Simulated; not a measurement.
# What TiRh (Pm-3m) distorts into

Which phase does TiRh (Pm-3m) fall into along its unstable mode, and how much energy does it gain?

Program: an electronic-structure code. Level of theory: DFT PBEsol, scalar-relativistic, plane waves, PAW; PAW set soft_1. Results are calculated unless marked as measured.

**1. Starting point**

The structure is cubic, space group Pm-3m (No. 221). Conventional cell: a = 3.071 Å, b = 3.071 Å, c = 3.071 Å, α = 90.00°, β = 90.00°, γ = 90.00°. Ti has 8 Rh at 2.66 Å nearest. Nearest to Rh lie 8 Ti at 2.66 Å. Farther neighbours are not listed.

**2. Response at finite wavevector**

The cell comes from relaxations at this level that are not shown. Stability and thermal properties need the whole zone. Linear response on a 4×4×4 q mesh gives force constants as far as a supercell of that size would.

input.yaml reads:

```yaml
crystal:
  lattice:
    - [3.070674756, 0.0, 0.0]
    - [0.0, 3.070674756, 0.0]
    - [0.0, 0.0, 3.070674756]
  atoms:
    - { symbol: Ti, position: [0.5, 0.5, 0.5] }
    - { symbol: Rh, position: [0.0, 0.0, 0.0] }
kpoints:
  mp_grid: { grid: [16, 16, 16] }
hamiltonian:
  xc: pbesol
  pseudopotentials: { kind: paw, paw: { folder: soft_1 }, xc_functional: pbe }
scf:
  occupations: { method: methfessel_paxton, width: 0.2 }
output:
  eigenvalues: true
phonons:
  method: dfpt
  qmesh: [4, 4, 4]
  temperatures: { t_max: 1000, t_step: 50 }
  qpath:
    path:
      - [[0.0, 0.0, 0.0], [0.0, 0.5, 0.0], [0.5, 0.5, 0.0], [0.0, 0.0, 0.0], [0.5, 0.5, 0.5], [0.0, 0.5, 0.0]]
      - [[0.5, 0.5, 0.5], [0.5, 0.5, 0.0]]
    npoints: 10
```

Command:

```sh
> dft run input.yaml --threads 4 --pin off --max-ram 10240MiB --backend cpu --events-out ev --progress --plain --runs-dir out
```

Numbers of over 12 decimals in the logs are rounded to 6 here.

Output:

```text
Engine: dft, x86_64-unknown-linux-gnu
Pseudopotentials: kind: paw
Pseudopotential: Ti, paw, valence charge 12, recommended cutoff 420 eV (normal), soft_1/Ti.paw
Pseudopotential: Rh, paw, valence charge 17, recommended cutoff 420 eV (normal), soft_1/Rh.paw
Functional definition: PBEsol
  exchange = pbesol_x
  correlation = pbesol_c
Crystal: 2 atoms, lattice volume = 28.954 Å³
Basis set: ecut = 420 eV, 587 PW (Γ), exchange–correlation on 48×48×48 points (8 copies of the dense FFT grid, shifted against one another)
Bands: 19, of which v1, the nominal top of the filled ones, is band 15 counted from 1 (14 counted from 0)
Symmetry: 48 space group operations
k-points: 165 of 4096
Non-local potential: Ti, projectors of the file, l = 0: 3, l = 1: 2, l = 2: 3, l = 3: 1
Non-local potential: Rh, projectors of the file, l = 0: 3, l = 1: 2, l = 2: 2, l = 3: 1
PAW form: soft (Blöchl's): semilocal exchange-correlation on the pseudo side does not see the compensation charge
PAW frozen core: Ti, regenerated for the run's functional, and the local potential with it (the file was generated under x = pbe(κ = 0.804, μ = 0.219515), c = pbe(β = 0.066725))
PAW frozen core: Rh, regenerated for the run's functional, and the local potential with it (the file was generated under x = pbe(κ = 0.804, μ = 0.219515), c = pbe(β = 0.066725))
PAW one-centre angular grid: Ti, 590 points (default); XC on 64 Gauss nodes
PAW one-centre angular grid: Rh, 590 points (default); XC on 64 Gauss nodes
Initial density: superposition of atomic densities (chi_scale 0.1, normalization cell, long waves kept (reshape's long-wave potential 0.00 eV rms))
Initial wavefunctions: pseudopotential atomic-orbital guess
Functional: x = pbesol(κ = 0.804, μ = 0.123457), c = pbesol(β = 0.046)
SCF iter   1: F=—  HF=-8819.663980 eV  |F-HF|=—  |Δ(HF+E_count)|=         —  Δρ=3.69e-1  dr2=6.38e1  ethr=3.10e-3  ⟨swp⟩=4.4  Hψ=11535  notcnv=0
preconditioner: auto → none  [metal: Δε(μ)=0.014 eV  Ē_g=4.392 eV  σ=0.200 eV  W_gap=0.06  n_scr=6 (ndim 8)  ℏωp=24.9 eV  f_vac=0.000  D(μ)=2.50/eV (n_scr^D=26)  sad-step TF]
SCF iter   2: F=—  HF=-8816.865125 eV  |F-HF|=—  |Δ(HF+E_count)|=    2.80e0  S|Δr|=    0.00e0  Δρ=2.80e-1  dr2=3.80e1  ethr=3.10e-3  ⟨swp⟩=2.0  Hψ=7244  notcnv=0  defer=13
SCF iter   3: F=—  HF=-8814.273741 eV  |F-HF|=—  |Δ(HF+E_count)|=    2.59e0  S|Δr|=    0.00e0  Δρ=5.18e-2  dr2=9.37e-1  ethr=3.10e-3  ⟨swp⟩=2.9  Hψ=6203  notcnv=0  defer=13
SCF iter   4: F=—  HF=-8814.148500 eV  |F-HF|=—  |Δ(HF+E_count)|=   1.25e-1  S|Δr|=    0.00e0  Δρ=1.54e-2  dr2=3.63e-2  ethr=3.10e-3  ⟨swp⟩=2.8  Hψ=6102  notcnv=0
SCF iter   5: F=—  HF=-8814.144192 eV  |F-HF|=—  |Δ(HF+E_count)|=   4.31e-3  S|Δr|=    0.00e0  Δρ=8.13e-3  dr2=1.98e-2  ethr=1.25e-4  ⟨swp⟩=2.0  Hψ=5873  notcnv=0
SCF iter   6: F=—  HF=-8814.141754 eV  |F-HF|=—  |Δ(HF+E_count)|=   2.44e-3  S|Δr|=    0.00e0  Δρ=1.33e-3  dr2=7.88e-4  ethr=6.82e-5  ⟨swp⟩=1.9  Hψ=3916  notcnv=0
SCF iter   7: F=—  HF=-8814.141668 eV  |F-HF|=—  |Δ(HF+E_count)|=   8.56e-5  S|Δr|=    0.00e0  Δρ=2.37e-4  dr2=2.36e-5  ethr=2.72e-6  ⟨swp⟩=1.4  Hψ=3257  notcnv=0
SCF iter   8: F=—  HF=-8814.141671 eV  |F-HF|=—  |Δ(HF+E_count)|=   2.19e-6  S|Δr|=    0.00e0  Δρ=4.81e-5  dr2=3.32e-7  ethr=8.15e-8  ⟨swp⟩=1.6  Hψ=3411  notcnv=0
SCF iter   9: F=—  HF=-8814.141668 eV  |F-HF|=—  |Δ(HF+E_count)|=   2.48e-6  S|Δr|=    0.00e0  Δρ=3.42e-6  dr2=3.10e-9  ethr=1.14e-9  ⟨swp⟩=2.5  Hψ=5032  notcnv=0
SCF iter  10: F=-8814.141668 eV  HF=-8814.141668 eV  |F-HF|=5.46e-12  |Δ(HF+E_count)|=  6.04e-10  S|Δr|=    0.00e0  Δρ=1.84e-7  dr2=5.14e-12  ethr=1.00e-12  ⟨swp⟩=4.0  Hψ=15185  notcnv=0
SCF 1 converged in 10 iterations: F = -8814.141668 eV  dr2 = 5.14e-12
  greatest PAW one-centre occupation: 0.999 electrons in one spin orbital (limit 2), on the Rh atom at site 1 (counted from 0), in its partial waves of l = 0
phonons: the bands overlap, so this run is a metal and interpolates without the dipole-dipole term. If the crystal is really an insulator or semiconductor, its LO-TO splitting is missing
NSCF: frozen V_eff on 165 k-points
NSCF: frozen V_eff on 405 k-points
DFPT response loops at q = (0, 0, 0) (fractional): preconditioner auto → Kerker (q_TF=auto, 2.729 Å⁻¹) (partly filled bands, converged f_vac=0.000); β = 1.00, the filter's whole step (`scf.mixing.beta` (0.50) is not read by the response loops under this deck's `scf.mixing.preconditioner`; to damp them name `kerker` or `kerker_dos`, under which they read `scf.mixing.beta`, and type it under 1.00, their step now; both keys bind the ground state too); Broyden in place of MSR1
NSCF: frozen V_eff on 2592 k-points
DFPT response loops at q = (0, 0, 0.25) (fractional): mixed as the last ones told, above
NSCF: frozen V_eff on 1458 k-points
DFPT response loops at q = (0, 0, -0.5) (fractional): mixed as the last ones told, above
NSCF: frozen V_eff on 4608 k-points
DFPT response loops at q = (0, 0.25, 0.25) (fractional): mixed as the last ones told, above
NSCF: frozen V_eff on 2592 k-points
DFPT response loops at q = (0, 0.25, -0.5) (fractional): mixed as the last ones told, above
NSCF: frozen V_eff on 1458 k-points
DFPT response loops at q = (0, -0.5, -0.5) (fractional): mixed as the last ones told, above
NSCF: frozen V_eff on 4352 k-points
DFPT response loops at q = (0.25, 0.25, 0.25) (fractional): mixed as the last ones told, above
NSCF: frozen V_eff on 4608 k-points
DFPT response loops at q = (0.25, 0.25, -0.5) (fractional): mixed as the last ones told, above
NSCF: frozen V_eff on 2592 k-points
DFPT response loops at q = (0.25, -0.5, -0.5) (fractional): mixed as the last ones told, above
NSCF: frozen V_eff on 810 k-points
DFPT response loops at q = (-0.5, -0.5, -0.5) (fractional): mixed as the last ones told, above
SCF converged after 10 iterations
Stability not checked: this state was not tested for a lower state beside it, because cold or Methfessel-Paxton smearing, or corrected tetrahedra, fill the levels in a way that the test cannot read (fill_not_monotonic; see scf.lower_state_search)
Free energy (F): -8814.141668 eV
Harris-Foulkes:  -8814.141668 eV  (|F-HF|=5.46e-12)
Internal energy: -8814.141357 eV  (E = F + TS)
E sigma→0 (E₀):  -8814.141590 eV
Entropy (-TS):   -0.000311 eV (-0.156 meV/atom)
Fermi energy:    19.154409 eV
--- Per-component energies (eV) ---
  E_band       = -243.751333
  E_kinetic    = 820.497965
  E_local      = -2385.541270  (includes V_loc(G=0)·N_el)
  E_nonlocal   = 361.769674
  E_hartree    = 911.525547
  E_xc         = -317.345768
  E_vxc        = -399.597055  (∫ρ·V_xc dr)
  E_paw        = -4557.714281  (= ΣΔE_a)
  E_vpaw       = -463.931566  (= ΣTr[D̂ρ^β])
  E_aug_tail   = -0.000075  (compensation charges beyond the density's cutoff)
  E_ewald      = -3647.748735
  E_core_change = 0.415585  (= ΣΔE_core)
  E_smearing   = -0.000311  (= −TS)
  E_closure    = 0.000000  (closes the sum)
  Σ components = -8814.141668   (vs F -8814.141668, Δ=0.00e0)
--- Band table (eV; the first three rows and the last of 165) ---
  k-point 0: bands = [... 11 lower, 16.6678, 16.6678, 16.6678, 19.9365, 19.9365, 21.7132, 21.7132, 21.7132]
  k-point 1: bands = [... 11 lower, 16.6544, 16.6544, 16.6893, 19.8727, 19.9598, 21.5820, 21.5820, 21.6787]
  k-point 2: bands = [... 11 lower, 16.6170, 16.6170, 16.7520, 19.6879, 20.0246, 21.2437, 21.2437, 21.5792]
  k-point 164: bands = [... 11 lower, 17.2064, 17.2064, 17.2064, 18.3334, 18.3334, 21.6589, 21.6589, 27.5365]
--- Phonons (Γ-DFPT): 2 representative perturbations + reference (Σ response iterations 6) ---
  ASR residual: 5.642e-5 → 0.000e0 eV/Å²; symmetrization residual: 4.607e-6 eV/Å²
  ASR residual per site (eV/Å²): 4.83e-5 5.64e-5
  Γ frequencies (cm⁻¹): 0.00 0.00 0.00 193.36 193.36 193.36
--- Phonons (arbitrary-q DFPT): 10 irreducible q on the 4×4×4 mesh ---
  q = [0.0000, 0.0000, 0.0000] (star 1, of the zone-centre solve; hermiticity 2.05e-6, symmetrization 9.82e-13): -0.00 -0.00 0.00 193.36 193.36 193.36
  q = [0.0000, 0.0000, 0.2500] (star 6, 4 solved perturbations in 4032 linear systems a pass and spin channel, the states on 1296 of 4096 k-point pairs; hermiticity 2.05e-6, symmetrization 1.71e-12): 64.53 64.53 98.23 183.57 183.57 198.40
  q = [0.0000, 0.0000, -0.5000] (star 3, 4 solved perturbations in 2268 linear systems a pass and spin channel, the states on 729 of 4096 k-point pairs; hermiticity 6.51e-14, symmetrization 1.01e-12): 62.97 62.97 129.36 170.67 170.67 258.80
  q = [0.0000, 0.2500, 0.2500] (star 12, 4 solved perturbations in 7056 linear systems a pass and spin channel, the states on 2304 of 4096 k-point pairs; hermiticity 1.44e-6, symmetrization 1.34e-13): -6.54 71.78 78.96 175.82 206.82 219.56
  q = [0.0000, 0.2500, -0.5000] (star 12, 6 solved perturbations on 1296 of 4096 k-point pairs; hermiticity 1.45e-6, symmetrization 3.47e-14): -43.98 67.22 68.99 172.94 219.73 266.35
  q = [0.0000, -0.5000, -0.5000] (star 3, 4 solved perturbations in 2268 linear systems a pass and spin channel, the states on 729 of 4096 k-point pairs; hermiticity 1.72e-6, symmetrization 1.65e-13): 35.68 35.68 63.32 172.84 251.90 251.90
  q = [0.2500, 0.2500, 0.2500] (star 8, 2 solved perturbations on 2176 of 4096 k-point pairs; hermiticity 9.44e-7, symmetrization 1.11e-13): -98.34 18.89 18.89 206.22 207.23 207.23
  q = [0.2500, 0.2500, -0.5000] (star 12, 4 solved perturbations in 7056 linear systems a pass and spin channel, the states on 2304 of 4096 k-point pairs; hermiticity 1.62e-6, symmetrization 6.98e-13): -47.46 77.60 80.15 199.64 207.21 257.41
  q = [0.2500, -0.5000, -0.5000] (star 6, 4 solved perturbations in 4032 linear systems a pass and spin channel, the states on 1296 of 4096 k-point pairs; hermiticity 2.64e-6, symmetrization 2.32e-13): 51.86 81.20 81.20 198.30 245.13 245.13
  q = [-0.5000, -0.5000, -0.5000] (star 1, 2 solved perturbations on 405 of 4096 k-point pairs; hermiticity 1.12e-13, symmetrization 2.30e-12): 86.99 86.99 86.99 232.59 232.59 232.59
  sum rule: each row above includes the acoustic sum rule's correction from the zone centre's row sums; it moved no ω² by more than (0.52 cm⁻¹)²
  mesh force constants: q→R imaginary residual 2.96e-18; ASR residual 5.642e-5 → 0.000e0 eV/Å²; symmetrization residual 4.441e-15 eV/Å²
  interpolated dispersion: 62 rows × 6 modes
  density of states and harmonic sums: on the 20×20×20 q-mesh, interpolated from the force constants of a 4×4×4 supercell (no non-analytic term)
  largest difference from the sums on the solved wave vectors: F 5.06e-2 eV, S 6.36e-5 and C_V 1.58e-5 eV/K
  zero-point energy: 0.048729 eV/cell   skipped modes (ω ≤ 0): 151, of them read as no rigid motion or as one in doubt: 148 (5.835e-1 modes/cell left out, lowest -98.34 cm⁻¹)   left out of the sums: 9.73e-2 of the cell's modes: C_V's classical limit lies that fraction below 3 k_B per atom; for a crystal, a wire or a layer, F and S can be off by more, and a phonons.interpolated_qmesh denser along its periods is the remedy for the sampling
```

Elapsed: 5.2 min, on 4 threads of Intel Xeon 6975P-C (Granite Rapids), shared host; peak memory 3.4 GiB.

The column dr2 measures how far the density is from self-consistency, as an energy; F and HF (Harris–Foulkes) agree once it is small.

Numbers from this step:

| Item | Value |
| --- | --- |
| volume per atom | 14.48 Å³ |
| gap on the k-mesh | 0 eV |
| sum-rule residual before enforcement | 5.64e-5 eV/Å² |
| lowest frequency on the path | -98.34 cm⁻¹ |
| point group | m-3m |
| highest frequency on the path or at a solved wavevector | 266.7 cm⁻¹ |
| highest optical mode at the zone centre (no LO-TO term) | 193.4 cm⁻¹ |
| lowest optical zone-centre mode | 193.4 cm⁻¹ |
| lowest mode on the q mesh (acoustic modes at Γ apart) | -98.34 cm⁻¹ |

Frequencies (cm⁻¹) solved at each irreducible wavevector; negative means imaginary. Frequencies by wavevector, by row:

```csv
q in reciprocal lattice units,star,mode 1,mode 2,mode 3,mode 4,mode 5,mode 6
0 0 0,1,0,0,0,193.4,193.4,193.4
0 0 0.25,6,64.5,64.5,98.2,183.6,183.6,198.4
0 0 -0.5,3,63,63,129.4,170.7,170.7,258.8
0 0.25 0.25,12,-6.5,71.8,79,175.8,206.8,219.6
0 0.25 -0.5,12,-44,67.2,69,172.9,219.7,266.4
0 -0.5 -0.5,3,35.7,35.7,63.3,172.8,251.9,251.9
0.25 0.25 0.25,8,-98.3,18.9,18.9,206.2,207.2,207.2
0.25 0.25 -0.5,12,-47.5,77.6,80.2,199.6,207.2,257.4
0.25 -0.5 -0.5,6,51.9,81.2,81.2,198.3,245.1,245.1
-0.5 -0.5 -0.5,1,87,87,87,232.6,232.6,232.6
```

Interpolated from a 4×4×4 q mesh. Phonon branches along the path, in cm⁻¹:

```csv
point,branch 1,branch 2,branch 3,branch 4,branch 5,branch 6
Γ,0,0,0,193,193,193
halfway,64,64,98,184,184,198
X,63,63,129,171,171,259
halfway,-44,67,69,173,220,266
M,36,36,63,173,252,252
halfway,-6,72,79,176,207,220
Γ,0,0,0,193,193,193
halfway,-98,19,19,206,207,207
R,87,87,87,233,233,233
halfway,-48,78,80,200,207,257
X,63,63,129,171,171,259
jump to R,87,87,87,233,233,233
halfway,52,81,81,198,245,245
M,36,36,63,173,252,252
```

The phonon branches as a text plot (rows in cm⁻¹):

```
    259 |      *********                            ******      *
    244 |            ** ***                      ***       *****
    229 |     *     *      **              *******        *
    213 |    *     *         **         ***       ***      **
    198 |** *     *            *********            ***      *
    183 | *****  *           ***** *                 ****     **
    168 |      **************  *    ***                 **      *
    153 |
    137 |
    122 |     ****                                      **
    107 |    *
     92 |   *     *           **    *       ********   *  ***
     77 |  *  *    *      ***** *    **    * *  **  ***    * *
     61 |   ** ***********     *         ** *         ****  * ***
     46 | **         **    **   ** *              *          ****
     31 |**            ****      *
     16 |*        *   *   ***      **** *              *
      1 |                    *  ***
    -15 |                     **                   *
    -30 |          * *                 *
    -45 |           *                      *        * *
    -60 |                              *             *
    -75 |
    -91 |                               ***
         Γ      X      M          Γ            R        X|R     M
```

Symmetry leaves 10 wavevectors to solve. The lowest mode among them, the acoustic zeros apart, lies at q = (0.25, 0.25, 0.25) and is imaginary, 98.3i cm⁻¹, so the energy falls along it.

**3. The mode frozen in, largest atomic shift 0 Å**

The mode followed lies at q = (0.25, 0.25, 0.25) with frequency 98.3i cm⁻¹, the softest among the wavevectors solved. At small amplitude the distorted cell has space group no. 166 by a symmetry search on the positions. The undistorted cell that holds it gives the zero of energy on the same k mesh.

System of this step: TiRh. Symmetry: Pm-3m, No. 221, cubic system. Conventional cell: a = 3.071 Å, b = 3.071 Å, c = 3.071 Å, α = 90.00°, β = 90.00°, γ = 90.00°. Nearest to Ti lie 8 Rh at 2.66 Å. Rh has 8 Ti at 2.66 Å nearest. Farther neighbours are not listed.

input.yaml reads:

```yaml
crystal:
  lattice:
    - [-3.070674756, 0.0, 3.070674756]
    - [-3.070674756, 3.070674756, 0.0]
    - [-6.1413495119, -3.070674756, -3.070674756]
  atoms:
    - { symbol: Ti, position: [0.875, 0.875, 0.375] }
    - { symbol: Ti, position: [0.625, 0.625, 0.125] }
    - { symbol: Ti, position: [0.375, 0.375, 0.875] }
    - { symbol: Ti, position: [0.125, 0.125, 0.625] }
    - { symbol: Rh, position: [0.75, 0.75, 0.75] }
    - { symbol: Rh, position: [0.5, 0.5, 0.5] }
    - { symbol: Rh, position: [0.25, 0.25, 0.25] }
    - { symbol: Rh, position: [0.0, 1.0, 1.0] }
kpoints:
  mp_grid: { grid: [10, 10, 10] }
hamiltonian:
  xc: pbesol
  pseudopotentials: { kind: paw, paw: { folder: soft_1 }, xc_functional: pbe }
scf:
  occupations: { method: methfessel_paxton, width: 0.2 }
output:
  forces: true
  stress: true
  eigenvalues: true
```

Output:

```text
[...]
Crystal: 8 atoms, lattice volume = 115.814 Å³
Basis set: ecut = 420 eV, 2297 PW (Γ), exchange–correlation on 60×60×108 points (8 copies of the dense FFT grid, shifted against one another)
Bands: 70, of which v1, the nominal top of the filled ones, is band 58 counted from 1 (57 counted from 0)
Symmetry: 48 space group operations
[...]
k-points: 116 of 1000
[...]
k-point 0: bands = [... 54 lower, 17.2066, 17.2066, 18.3355, 18.3355, 19.9046, 19.9046, 19.9046, 19.9046, ... 8 higher]
  k-point 1: bands = [... 54 lower, 17.1634, 17.1919, 18.3851, 18.3851, 19.8295, 19.8295, 19.9055, 19.9055, ... 8 higher]
  k-point 2: bands = [... 54 lower, 17.0508, 17.1420, 18.5154, 18.5154, 19.6889, 19.6889, 19.8683, 19.8683, ... 8 higher]
  k-point 115: bands = [... 54 lower, 17.2681, 17.2681, 19.1239, 19.1239, 19.3851, 19.3851, 19.3875, 19.3875, ... 8 higher]
[key lines of the parts left out:]
SCF converged after 10 iterations
Free energy (F): -35256.563415 eV
Fermi energy:    19.155636 eV
P = ⅓ Tr σ = 0.0114 GPa (0.114 kbar)
```

Run time: 7.9 s. Hardware: 4 threads; peak memory 1 GiB.

Numbers from this step:

- pressure: 0.01142 GPa
- energy from the undistorted cell: 0 meV/atom

The run ends at a pressure of 0.01 GPa.

**4. The mode frozen in, largest atomic shift 0.08 Å**

The atoms are moved along the unstable eigenvector, the largest shift by 0.08 Å, with the cell fixed.

input.yaml, the sections that differ from step 3:

```yaml
crystal:
  lattice:
    - [-3.070674756, 0.0, 3.070674756]
    - [-3.070674756, 3.070674756, 0.0]
    - [-6.1413495119, -3.070674756, -3.070674756]
  atoms:
    - { symbol: Ti, position: [0.878760413, 0.878760413, 0.3637187609] }
    - { symbol: Ti, position: [0.625, 0.625, 0.125] }
    - { symbol: Ti, position: [0.371239587, 0.371239587, 0.8862812391] }
    - { symbol: Ti, position: [0.125, 0.125, 0.625] }
    - { symbol: Rh, position: [0.753488897, 0.753488897, 0.739533309] }
    - { symbol: Rh, position: [0.496511103, 0.496511103, 0.510466691] }
    - { symbol: Rh, position: [0.246511103, 0.246511103, 0.260466691] }
    - { symbol: Rh, position: [0.003488897, 1.003488897, 0.989533309] }
# kpoints, hamiltonian, scf, output: as in step 3
```

Output:

```text
[...]
Crystal: 8 atoms, lattice volume = 115.814 Å³
Basis set: ecut = 420 eV, 2297 PW (Γ), exchange–correlation on 60×60×108 points (8 copies of the dense FFT grid, shifted against one another)
Bands: 70, of which v1, the nominal top of the filled ones, is band 58 counted from 1 (57 counted from 0)
Symmetry: 12 space group operations
[...]
k-points: 116 of 1000
[...]
k-point 0: bands = [... 54 lower, 17.2253, 17.2714, 18.2942, 18.2942, 19.8284, 19.8284, 19.8623, 19.8623, ... 8 higher]
  k-point 1: bands = [... 54 lower, 17.1791, 17.2649, 18.3457, 18.3457, 19.7654, 19.7654, 19.8657, 19.8657, ... 8 higher]
  k-point 2: bands = [... 54 lower, 17.0607, 17.2421, 18.4783, 18.4783, 19.6389, 19.6389, 19.8370, 19.8370, ... 8 higher]
  k-point 115: bands = [... 54 lower, 17.2139, 17.3182, 19.0168, 19.1902, 19.2235, 19.2553, 19.5145, 19.5825, ... 8 higher]
[key lines of the parts left out:]
SCF converged after 10 iterations
Free energy (F): -35256.591395 eV
Fermi energy:    19.103590 eV
P = ⅓ Tr σ = -0.0437 GPa (-0.437 kbar)
```

The job ended after 9 s (4 threads; peak memory 1 GiB).

This step gave:

```
pressure                         : -0.04368 GPa
energy from the undistorted cell : -3.51 meV/atom
```

The energy, extrapolated to zero smearing, is -3.51 meV/atom against the undistorted cell.

The run ends at a pressure of -0.04 GPa, with forces up to 0.23 eV/Å.

[end of part 1 of 3]

[Logs are printed without paths, hosts, clocks, repeated set-up lines and the standing remarks that a program may print on its own settings, such as how far it seeks lower states.]

[Hosts, paths, dates, database ids (printed as entryN), source tags and the programs' standing remarks are cut or masked in the printed files.]
